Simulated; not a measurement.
The crystal is MgIn2S4 (Fd-3m).

```xyz
14
Lattice="0.0000 5.3435 5.3435 5.3435 0.0000 5.3435 5.3435 5.3435 0.0000" Properties=species:S:1:pos:R:3 pbc="T T T"
Mg    0.0000    0.0000    0.0000
Mg    2.6717    2.6717    2.6717
In    6.6794    6.6794    6.6794
In    6.6794    4.0076    4.0076
In    4.0076    4.0076    6.6794
In    4.0076    6.6794    4.0076
S     4.1038    4.1038    4.1038
S     9.2549    6.7756    6.7756
S     6.5832    6.5832    4.1038
S     6.7756    9.2549    6.7756
S     4.1038    6.5832    6.5832
S     9.2549    9.2549    9.2549
S     6.5832    4.1038    6.5832
S     6.7756    6.7756    9.2549
```

The cell and positions come from the Crystallography Open Database and are kept as given unless a step says otherwise.

Gaps computed with an electronic-structure code without a self-energy: PBEsol 1.84 eV and PBEsol+SOC 1.82 eV.

Estimate the G0W0@PBEsol gap with 2×2×2 mesh, 3600 empty bands, screening to 300 eV, hard PAW files.

About 2.87 eV: on its mesh the run moves the gap from 1.82 eV by +1.05 eV. Bands and cutoff are finite, so the gap is not at the basis limit. The miss can reach some tenths of an eV and take either sign; the mesh is an error of its own. The 2×2×2 mesh is coarse for this cell (its supercell is 15 Å along the shortest edge). The RPA ε∞ on it, from the PBEsol start, is 7.49; such meshes misread the long-range screening, most where the gap is narrow. The many-body steps are scalar-relativistic: spin-orbit coupling is not in them.

Wall times of the underlying runs (MgIn2S4, 14 atoms), all on 1 × NVIDIA H100 80GB HBM3 (shared by up to 3 runs) with 3 threads of AMD EPYC 7R13 (Zen 3), shared host:

| run | level | k-mesh | cutoff | empty bands | screening cutoff | frequencies | wall time |
| --- | --- | --- | --- | --- | --- | --- | --- |
| SCF and bands | PBEsol | 4×4×4 | 420 eV | – | – | – | 4.7 s |
| G0W0 | PBEsol | 2×2×2 | 710 eV | 3600 | 300 eV | contour deformation | 79 s |
| SCF and bands | PBEsol, spin-orbit | 4×4×4 | 420 eV | – | – | – | 5.7 s |

[Paths, hosts, dates, memory and timing lines, banners, echoed tables and standing remarks are left out of the program output.]

[Logs are printed without paths, hosts, clocks, repeated set-up lines and the standing remarks that a program may print on its own settings, such as how far it seeks lower states.]

[Runs of the session that timed out or met a known fault of the program may be left out.]

[Cells called generated may have been cut or substituted from an entry of the Crystallography Open Database or the Materials Project.]

[Hosts, paths, dates, database ids (printed as entryN), source tags and the programs' standing remarks are cut or masked in the printed files.]
